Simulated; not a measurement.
## PtSe2 (1T monolayer): band gap by G0W0 on HSE06

How far does one-shot GW move the HSE06 gap of PtSe2 (1T monolayer)?

Main program and level: unnamed code; HSE06, then G0W0 on it, plane waves, PAW.

**Experimental background.**

- Gap 1.9 ± 0.05 eV: quasiparticle gap from STS, domains aligned with graphene; scanning tunneling spectroscopy; 8.5 K; monolayer (MBE-grown monolayer on epitaxial bilayer graphene, twist angle near 0 deg) on bilayer graphene on SiC(0001) (“Angular dependence of the interlayer coupling at the interface between two dimensional materials 1T-PtSe2 and graphene”, 2023, arxiv:2311.08165).

- Gap 2 ± 0.1 eV: quasiparticle gap of the first layer from STS; scanning tunnelling spectroscopy; 77 K; monolayer (MBE-grown first layer on HOPG) on HOPG (“Precise Layer-Dependent Electronic Structure of MBE-Grown PtSe2”, 2021, arxiv:2105.03334).

- Gap 1.95 ± 0.05 eV: quasiparticle gap of 1 ML from STS, average over islands; scanning tunnelling spectroscopy; monolayer (MBE-grown monolayer islands on bilayer graphene) on bilayer graphene on SiC(0001) (“Atomic-layer controlled THz Spintronic emission from Epitaxially grown Two dimensional PtSe2/ferromagnet heterostructures”, 2023, arxiv:2305.06895).

## (1) Set-up

The cell holds 3 atoms: 1 Pt and 2 Se. Cell: a = 3.750 Å, b = 3.750 Å, c = 28.400 Å, α = 90.0°, β = 90.0°, γ = 120.0°. Vacuum lies along c.

Structure file:

```cif
data_structure
_symmetry_space_group_name_H-M 'P 1'
_symmetry_Int_Tables_number 1
_cell_length_a 3.7505
_cell_length_b 3.7505
_cell_length_c 28.4000
_cell_angle_alpha 90.000
_cell_angle_beta 90.000
_cell_angle_gamma 120.000
_cell_volume 345.96
loop_
_atom_site_label
_atom_site_type_symbol
_atom_site_fract_x
_atom_site_fract_y
_atom_site_fract_z
_atom_site_occupancy
Pt1 Pt 0.00000 0.00000 0.50000 1
Se2 Se 0.33333 0.66667 0.54597 1
Se3 Se 0.66667 0.33333 0.45403 1
```

The structure was relaxed with PBE. The runs that relaxed it are not among those shown. Spin-orbit coupling is left out unless a step names it. The default PAW set here is soft_2. Its files were made with PBE. The Coulomb interaction is cut off across the vacuum.

## (2) The starting point: HSE06

The screened hybrid is the usual rung above semilocal functionals: a quarter of exact exchange, cut off beyond a few ångström.

This step: DFT, HSE06, plane waves, PAW.

Input file input.yaml:

```yaml
crystal:
  lattice:
    - [3.7504907858, 0.0, 0.0]
    - [-1.8752453929, 3.2480202972, 0.0]
    - [0.0, 0.0, 28.4]
  atoms:
    - { symbol: Pt, position: [0.0, 0.0, 0.5] }
    - { symbol: Se, position: [0.3333333333, 0.6666666667, 0.5459659458] }
    - { symbol: Se, position: [0.6666666667, 0.3333333333, 0.4540340542] }
  periodic: [true, true, false]
kpoints:
  mp_grid: { grid: [6, 6, 1] }
  band_path:
    path:
      - [0.0, 0.0, 0.0]
      - [0.5, 0.0, 0.0]
      - [0.3333333333, 0.3333333333, 0.0]
      - [0.1333333333, 0.1333333333, 0.0]
      - [0.25, 0.0, 0.0]
      - [0.2, 0.0, 0.0]
    npoints: 1
hamiltonian:
  xc: hse06
scf:
  occupations: { method: fixed }
  n_extra_bands: 5
  convergence: { dr2_threshold: 1.0e-10 }
output:
  eigenvalues: true
```

Run with:

```console
> dft run input.yaml --threads 3 --pin off --max-ram 92160MiB --backend cuda --events-out ev --progress --plain --runs-dir out --devices 1 --max-vram 13GiB
```

Numbers of over 12 decimals in the logs are rounded to 6 here.

What it wrote:

```text
scf.n_extra_bands = 5 over 25 filled bands (N_el = 50.0): the run solves 30 bands
GPUs: using 1 of 1 available (devices: 1).
Engine: dft, x86_64-unknown-linux-gnu
Pseudopotentials: kind: paw
Pseudopotential: Pt, paw, valence charge 18, recommended cutoff 420 eV (normal), Pt.paw
Pseudopotential: Se, paw, valence charge 16, recommended cutoff 420 eV (normal), Se.paw
Functional definition: HSE06
  parameter a = 0.25
  parameter omega = 0.11/bohr
  exchange = pbe_x - a*pbe_x_sr(omega) + a*exact_x_sr(omega)
  correlation = pbe_c
davidson cushion auto → on  (no smearing: the cushion is to keep the highest requested band from converging to the state above it; pin scf.eigensolver.cushion to override)
device memory: the entry about to start is reckoned to put 3.0 GiB on a device that reports 48.2 GiB free (of which the cap on the GPU budget leaves the run 13.0 GiB)
GPU FFT provider: cuFFT
GPU libraries: cuBLAS 13.8.2, cuFFT 12.4.0, cuSOLVER 12.3.4
Crystal: 3 atoms, lattice volume = 345.959 Å³
Basis set: ecut = 420 eV, 6803 PW (Γ)
Bands: 30, of which v1, the nominal top of the filled ones, is band 25 counted from 1 (24 counted from 0)
Symmetry: 12 space group operations
Space group: P-3m1 (ITA 164), of the structure as read, at distance tolerance 7.0e-5 Å
k-points: 7 of 36
Non-local potential: Pt, projectors of the file, l = 0: 3, l = 1: 2, l = 2: 2, l = 3: 1
Non-local potential: Se, projectors of the file, l = 0: 2, l = 1: 2, l = 2: 3, l = 3: 1
PAW form: soft (Blöchl's): semilocal exchange-correlation on the pseudo side does not see the compensation charge
PAW frozen core: Pt, regenerated for the run's functional, and the local potential with it (the file was generated under x = pbe(κ = 0.804, μ = 0.219515), c = pbe(β = 0.066725))
PAW frozen core: Se, regenerated for the run's functional, and the local potential with it (the file was generated under x = pbe(κ = 0.804, μ = 0.219515), c = pbe(β = 0.066725))
PAW one-centre angular grid: Pt, 590 points (default); XC on 64 Gauss nodes
PAW one-centre angular grid: Se, 590 points (default); XC on 64 Gauss nodes
Initial density: superposition of atomic densities (neutral atoms: chi_scale 0, normalization atom), corrected by the library's trained network
Initial wavefunctions: pseudopotential atomic-orbital guess
GPU buffer pool allocated for 139968 grid points (all kernels)
GPU transforms: local potential and band sums: pruned to the plane-wave sphere, on 25×25×192
Functional: x = pbe(κ = 0.804, μ = 0.219515), c = pbe(β = 0.066725), warm-up for x = pbe(κ = 0.804, μ = 0.219515) + 0.25 (exact − pbe) at short range (hse, ω = 0.207870 Å⁻¹), c = pbe(β = 0.066725); HSE06 as pw.x's `hse` composes it (authors' and Libxc's form: `xc: wpbeh`)
SCF iter   1: F=—  HF=-23462.367167 eV  |F-HF|=—  |Δ(HF+E_count)|=         —  Δρ=2.45e-3  dr2=2.60e-2  ethr=1.77e-3  ⟨swp⟩=17.3  Hψ=1062  notcnv=0
preconditioner: auto → none  [insulator: Δε(μ)=1.709 eV  Ē_g=9.278 eV  n_scr=34 (ndim 8)  ℏωp=9.4 eV  f_vac=0.782]
SCF iter   2: F=—  HF=-23462.373577 eV  |F-HF|=—  |Δ(HF+E_count)|=   6.41e-3  Δρ=2.74e-3  dr2=5.61e-2  ethr=5.21e-5  ⟨swp⟩=5.4  Hψ=650  notcnv=0  defer=4
iter 3 solved again at ethr=1.52e-6 eV; its pass at ethr=5.21e-5 eV (dr2=7.60e-4 eV) is discarded
SCF iter   3: F=—  HF=-23462.363882 eV  |F-HF|=—  |Δ(HF+E_count)|=   9.69e-3  Δρ=4.63e-4  dr2=7.71e-4  ethr=1.52e-6  ⟨swp⟩=4.0  Hψ=1074  notcnv=0
SCF iter   4: F=-23462.364005 eV  HF=-23462.363965 eV  |F-HF|=4.05e-5  |Δ(HF+E_count)|=   8.28e-5  Δρ=1.22e-4  dr2=2.50e-5  ethr=1.52e-6  ⟨swp⟩=5.1  Hψ=551  notcnv=0  defer=8
SCF 1 stopped early in 4 iterations: F = -23462.364005 eV  dr2 = 2.50e-5
  greatest PAW one-centre occupation: 1.000 electrons in one spin orbital (limit 2), on the Pt atom at site 0 (counted from 0), in its partial waves of l = 0
device memory: the entry about to start is reckoned to put 3.6 GiB on a device that reports 45.8 GiB free (of which the cap on the GPU budget leaves the run 13.0 GiB)
GPU FFT provider: cuFFT
GPU libraries: cuBLAS 13.8.2, cuFFT 12.4.0, cuSOLVER 12.3.4
Initial density: handed on by an earlier stage of this run
Initial wavefunctions: those handed on with the density
GPU buffer pool allocated for 139968 grid points (all kernels)
GPU transforms: local potential and band sums: pruned to the plane-wave sphere, on 25×25×192
Functional: x = pbe(κ = 0.804, μ = 0.219515) + 0.25 (exact − pbe) at short range (hse, ω = 0.207870 Å⁻¹), c = pbe(β = 0.066725); HSE06 as pw.x's `hse` composes it (authors' and Libxc's form: `xc: wpbeh`)
Exchange kernel: α = 0.2500, screened, ω = 0.2079 Å⁻¹, Wigner–Seitz truncation, v(0) = 1046.5552 eV·Å³, q-mesh 6×6×1, nearest image of the exchange supercell L = 22.50 Å, pair-density grid 18×18×125, without the augmentation charges, whose exchange is taken in its separable form by FFT convolution over the k-point mesh (sized by the pseudopotential files, 24×24×192 at the most), smooth part of the exact exchange by density-matrix convolution in up to 7.02 GiB of GPU memory as planned if the GPU has room (build and FFT work areas not counted)
Frozen-core exchange: fock
SCF iter   1: F=—  HF=-23467.571559 eV  |F-HF|=—  |Δ(HF+E_count)|=         —  Δρ=2.92e-3  dr2=1.16e-2  ethr=5.00e-7  ⟨swp⟩=13.4  Hψ=1231  notcnv=0
preconditioner: auto → none  [insulator: Δε(μ)=2.165 eV  Ē_g=10.658 eV  n_scr=34 (ndim 8)  ℏωp=9.4 eV  f_vac=0.782]
SCF iter   2: F=—  HF=-23467.561513 eV  |F-HF|=—  |Δ(HF+E_count)|=   1.00e-2  Δρ=1.39e-3  dr2=2.58e-3  ethr=5.00e-7  ⟨swp⟩=4.9  Hψ=854  notcnv=0
SCF iter   3: F=—  HF=-23467.561032 eV  |F-HF|=—  |Δ(HF+E_count)|=   4.81e-4  Δρ=3.99e-4  dr2=1.52e-3  ethr=5.00e-7  ⟨swp⟩=4.1  Hψ=687  notcnv=0
SCF iter   4: F=—  HF=-23467.575335 eV  |F-HF|=—  |Δ(HF+E_count)|=   1.43e-2  Δρ=5.55e-4  dr2=4.19e-4  ethr=3.12e-7  ⟨swp⟩=6.0  Hψ=879  notcnv=0  defer=4
SCF iter   5: F=—  HF=-23467.575213 eV  |F-HF|=—  |Δ(HF+E_count)|=   1.22e-4  Δρ=8.26e-5  dr2=6.45e-5  ethr=3.12e-7  ⟨swp⟩=3.1  Hψ=611  notcnv=0
SCF iter   6: F=—  HF=-23467.575591 eV  |F-HF|=—  |Δ(HF+E_count)|=   3.78e-4  Δρ=1.07e-4  dr2=1.87e-5  ethr=1.77e-8  ⟨swp⟩=5.9  Hψ=801  notcnv=0  defer=2
SCF iter   7: F=-23467.575586 eV  HF=-23467.575586 eV  |F-HF|=1.29e-7  |Δ(HF+E_count)|=   4.52e-6  Δρ=6.19e-6  dr2=2.13e-6  ethr=1.77e-8  ⟨swp⟩=3.0  Hψ=538  notcnv=0
SCF 2 stopped early in 7 iterations: F = -23467.575586 eV  dr2 = 2.13e-6
hybrid outer 1: dexx = +1.760e-2 eV, tail = 1.75e-4 eV
GPU FFT provider: cuFFT
GPU libraries: cuBLAS 13.8.2, cuFFT 12.4.0, cuSOLVER 12.3.4
GPU buffer pool allocated for 139968 grid points (all kernels)
GPU transforms: local potential and band sums: pruned to the plane-wave sphere, on 25×25×192
Exchange kernel: α = 0.2500, screened, ω = 0.2079 Å⁻¹, Wigner–Seitz truncation, v(0) = 1046.5552 eV·Å³, q-mesh 6×6×1, nearest image of the exchange supercell L = 22.50 Å, pair-density grid 18×18×125, without the augmentation charges, whose exchange is taken in its separable form by FFT convolution over the k-point mesh (sized by the pseudopotential files, 24×24×192 at the most), smooth part of the exact exchange by density-matrix convolution in up to 7.02 GiB of GPU memory as planned if the GPU has room (build and FFT work areas not counted)
Frozen-core exchange: fock
SCF iter   1: F=—  HF=-23467.576137 eV  |F-HF|=—  |Δ(HF+E_count)|=         —  Δρ=4.94e-5  dr2=2.22e-6  ethr=1.75e-6  ⟨swp⟩=3.3  Hψ=477  notcnv=0
preconditioner: auto → none  [insulator: Δε(μ)=2.229 eV  Ē_g=10.673 eV  n_scr=34 (ndim 8)  ℏωp=9.4 eV  f_vac=0.782]
SCF iter   2: F=—  HF=-23467.576142 eV  |F-HF|=—  |Δ(HF+E_count)|=   4.94e-6  Δρ=2.01e-5  dr2=5.30e-7  ethr=3.91e-9  ⟨swp⟩=5.4  Hψ=838  notcnv=0  defer=2
SCF iter   3: F=—  HF=-23467.576142 eV  |F-HF|=—  |Δ(HF+E_count)|=   1.35e-7  Δρ=6.80e-6  dr2=7.50e-8  ethr=8.15e-10  ⟨swp⟩=3.3  Hψ=485  notcnv=0
SCF iter   4: F=—  HF=-23467.576142 eV  |F-HF|=—  |Δ(HF+E_count)|=   3.08e-7  Δρ=2.08e-6  dr2=1.22e-8  ethr=8.99e-11  ⟨swp⟩=5.6  Hψ=728  notcnv=0  defer=4
SCF iter   5: F=—  HF=-23467.576142 eV  |F-HF|=—  |Δ(HF+E_count)|=   4.27e-9  Δρ=3.65e-7  dr2=2.23e-9  ethr=2.22e-11  ⟨swp⟩=3.9  Hψ=637  notcnv=0  defer=1
SCF iter   6: F=—  HF=-23467.576142 eV  |F-HF|=—  |Δ(HF+E_count)|=   6.46e-9  Δρ=4.23e-7  dr2=2.81e-10  ethr=2.91e-12  ⟨swp⟩=5.9  Hψ=658  notcnv=0  defer=7
SCF iter   7: F=-23467.576142 eV  HF=-23467.576142 eV  |F-HF|=1.82e-11  |Δ(HF+E_count)|=  1.75e-10  Δρ=3.37e-8  dr2=8.85e-11  ethr=1.67e-12 (applied; sched 1.00e-12)  ⟨swp⟩=3.0  Hψ=473  notcnv=0
SCF 3 converged in 7 iterations: F = -23467.576142 eV  dr2 = 8.85e-11
hybrid outer 2: dexx = +3.223e-6 eV, tail = 9.51e-8 eV, Δε = 3.50e-3 eV (about 1.33e-4 eV left of the loop's levels)
device memory: the entry about to start is reckoned to put 1.2 GiB on a device that reports 37.7 GiB free (of which the cap on the GPU budget leaves the run 13.0 GiB)
NSCF: frozen V_eff on 6 k-points
hybrid SCF converged: 2 outer / 14 inner (+4 warm-up), last move |dexx| = 3.22e-6 eV, tail = 9.51e-8 eV
Stability not checked: this state was not tested for a lower state beside it, because the functional holds exact exchange (a hybrid, or Hartree-Fock), whose exchange loop this test does not read (fock_operator; see scf.lower_state_search)
Free energy (F): -23467.576143 eV
Frozen-core exchange: fock
Harris-Foulkes:  -23467.576143 eV  (|F-HF|=1.82e-11)
Internal energy: -23467.576143 eV  (E = F + TS)
E sigma→0 (E₀):  -23467.576143 eV
Fermi energy:    -6.211783 eV
--- Per-component energies (eV) ---
  E_band       = -1990.014621
  E_kinetic    = 869.641345
  E_local      = -114066.030124  (includes V_loc(G=0)·N_el)
  E_nonlocal   = -990.699306
  E_hartree    = 56343.846917
  E_xc         = -374.734527
  E_vxc        = -395.345827  (∫ρ·V_xc dr)
  E_exx        = -200.020836  (= α·E_x^exact, valence–valence)
  E_paw        = -13172.848762  (= ΣΔE_a)
  E_vpaw       = 304.766984  (= ΣTr[D̂ρ^β])
  E_aug_tail   = -0.001007  (compensation charges beyond the density's cutoff)
  E_ewald      = 48127.439908
  E_core_change = -4.169753  (= ΣΔE_core)
  E_smearing   = -0.000000  (= −TS)
  E_closure    = -0.000000  (closes the sum)
  Σ components = -23467.576143   (vs F -23467.576143, Δ=3.64e-12)
--- Band table (eV; the first three rows and the last of 7) ---
  k-point 0: bands = [... 21 lower, -7.8821, -6.7541, -6.2118, -6.2118, -2.5976, -2.5976, -0.9152, -0.3202, ... 1 higher]
  k-point 1: bands = [... 21 lower, -8.5829, -6.6307, -6.3831, -6.3520, -3.9827, -2.8969, -0.1839, 0.0692, ... 1 higher]
  k-point 2: bands = [... 21 lower, -9.0100, -7.8917, -7.2983, -6.8912, -3.8257, -2.9263, -0.3592, 1.0531, ... 1 higher]
  k-point 6: bands = [... 21 lower, -9.5616, -8.5836, -7.6343, -7.6343, -3.7554, -3.7554, 0.9106, 2.8109, ... 1 higher]
  the weakly bound empty levels are not read free of the cell's end (exact_exchange)
```

Run time: 38 s. Hardware: 1 × NVIDIA H100 80GB HBM3 (shared by 6 runs) with 3 threads of AMD EPYC 7R13 (Zen 3), shared host; peak memory 1.6 GiB; 45 s of CPU time.

In the SCF lines HF is the Harris–Foulkes energy and dr2 the Hartree energy of the density residual, in eV; the loop may stop once dr2 is under the threshold and the program's other checks hold. Hψ counts applications of the Hamiltonian.

Numbers from this step:

- gap: 1.968 eV
- valence top at: Γ
- conduction bottom at: k = (0.250, 0.000, 0.000)
- least direct gap: 2.127 eV
- cell height: 28.40 Å
- thickness between outer atoms: 2.611 Å
- ionisation potential (top face): 6.212 eV
- electron affinity (top face): 4.243 eV
- exact-exchange fraction: 0.25

The gap is indirect, with the least direct gap 0.16 eV higher.

[end of part 1 of 2]

[Paths, hosts, dates, memory and timing lines, banners, echoed tables and standing remarks are left out of the program output.]

[Logs are printed without paths, hosts, clocks, repeated set-up lines and the standing remarks that a program may print on its own settings, such as how far it seeks lower states.]

[Runs of the session that timed out or met a known fault of the program may be left out.]

[Cells called generated may have been cut or substituted from an entry of the Crystallography Open Database or the Materials Project.]

[Hosts, paths, dates, database ids (printed as entryN), source tags and the programs' standing remarks are cut or masked in the printed files.]
